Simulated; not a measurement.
Consider NiH2O2, space group C2/m.

```xyz
10
Lattice="5.4530 -3.1734 0.0000 5.4530 0.0000 0.0000 -0.3056 0.0000 4.6086" Properties=species:S:1:pos:R:3 pbc="T T T"
Ni    0.0000    0.0000    0.0000
Ni    2.7265   -1.5867    0.0000
H     3.6439    0.0000    1.9909
H     6.3705   -1.5867    1.9909
H     1.5035    0.0000    2.6178
H     4.2300   -1.5867    2.6178
O     3.6441    0.0000    1.0194
O     6.3706   -1.5867    1.0194
O     1.5033    0.0000    3.5893
O     4.2298   -1.5867    3.5893
```

Level of theory: LDA with U = 7.8 eV on Ni d; plane-wave spin-polarised DFT, collinear, default PAW files, self-consistent single point. Run with cutoff 420 eV, 5×10×6 k-mesh, Fermi-Dirac occupations, smearing width 0.02 eV, search for lower states off, initial order antiferro q=(1/2,1/2,0) +-, supercell matrix ([2, 0, 0], [1, 1, 0], [0, 0, 1]), start orbitals matrices of the lowest run so far, PAW set soft 2, starting moments 2 -2 0 0 0 0 0 0 0 0 μB. Functional: LDA with U = 7.8 eV on Ni d. The cell is a computed entry of a database, at its computed volume; whether it is the phase that this substance takes at low temperature was not checked, so the results belong to this structure alone. The program's own search for lower states was off in the run that this rests on.

Question: Give the site moment at this level of theory.

Opposed moments of equal size cancel, so the cell has no net moment. Symmetry leaves 3 kinds of site among the 10 atoms, and equivalent atoms carry values of equal size. Of the site moment by atom, the largest in size is 1.73 μB, on Ni1.

Site moment by atom:

```
atom  site moment (μB)
 Ni1              1.73
 Ni2             -1.73
  H3              0.00
  H4              0.00
  H5              0.00
  H6              0.00
  O7             -0.01
  O8              0.01
  O9             -0.01
 O10              0.01
```

Cost of the run (SCF, LDA+U, spin-polarised, NiH2O2, 10 atoms, k-mesh 5×10×6, cutoff 420 eV): 15 s of wall time on 4 threads of Arm Neoverse V1, shared host.

[Logs and program files are shortened in this print: banners, set-up blocks, solver, clock and traceback lines can be left out without a mark of their own.]

[Logs are printed without paths, hosts, clocks, repeated set-up lines and the standing remarks that a program may print on its own settings, such as how far it seeks lower states.]

[Hosts, paths, dates, database ids (printed as entryN), source tags and the programs' standing remarks are cut or masked in the printed files.]

[Where a cell is said to come from a database of computed structures, the database is the Materials Project.]
